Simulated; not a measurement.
Related calculations, starting from LiF (Griceite).

```
Li F
1.0
     0.00000    2.01400    2.01400
     2.01400    0.00000    2.01400
     2.01400    2.01400    0.00000
Li F
1 1
Direct
  0.00000 0.00000 0.00000
  0.50000 0.50000 0.50000
```

The cell and positions come from the Crystallography Open Database and are kept as given unless a step says otherwise.

Gaps on one mesh (8×8×8 mesh, 68 empty bands, screening to 150 eV, PAW set soft_1 files) as the start is changed. Program: an electronic-structure code.

| run | exact-exchange fraction | start gap (eV) | G0W0 gap (eV) |
| --- | --- | --- | --- |
| PBE | 0 | 9.095 | 13.279 |
| PBE with 15 % exact exchange | 0.15 | 10.925 | 14.035 |
| PBE with 50 % exact exchange | 0.5 | 15.286 | 15.376 |
| PBE with 60 % exact exchange | 0.6 | 16.551 | 15.680 |
| PBE with 75 % exact exchange | 0.75 | 18.462 | 16.085 |

Fit the last column against the exact-exchange fraction by a straight line and predict the withheld run, PBE with 20 % exact exchange (exact-exchange fraction = 0.2). How good is the prediction?

Least squares: the means are x = 0.4 and y = 14.891 eV; Σ(x − x̄)(y − ȳ) = 1.483 and Σ(x − x̄)² = 0.395, so the slope is 3.755.

G0W0: 13.389 +3.7546 x eV, with an r.m.s. residual of 0.096 eV. It predicts 14.140 eV; the run gave 14.258 eV, a miss of +0.118 eV, 4 % of the range of the series. The prediction is good.

With all rows in place the slope between neighbours lies between +2.704 and +5.035, so the series is no line and its intercept is not to be trusted.

The start's gap rises by 12.48 eV per unit and the G0W0 gap by 3.75 eV, 30 % of it: G0W0 removes part of the dependence on its start, not all.

Limits: not at the basis limit.

Wall times in the study that this comes from, which may hold more runs than are used here (G0W0, LiF, 2 atoms, k-mesh 8×8×8, cutoff 420 eV, 68 empty bands, screening cutoff 150 eV, contour deformation), all on 1 × NVIDIA H100 80GB HBM3 (shared by up to 6 runs) with 2 threads of AMD EPYC 7R13 (Zen 3), shared host:

| level | runs | wall time |
| --- | --- | --- |
| PBE | 1 | 21 s |
| PBEh | 5 | 28 to 41 s each |

[Paths, hosts, dates, memory and timing lines, banners, echoed tables and standing remarks are left out of the program output.]

[Logs are printed without paths, hosts, clocks, repeated set-up lines and the standing remarks that a program may print on its own settings, such as how far it seeks lower states.]

[Runs of the session that timed out or met a known fault of the program may be left out.]

[Cells called generated may have been cut or substituted from an entry of the Crystallography Open Database or the Materials Project.]

[Hosts, paths, dates, database ids (printed as entryN), source tags and the programs' standing remarks are cut or masked in the printed files.]
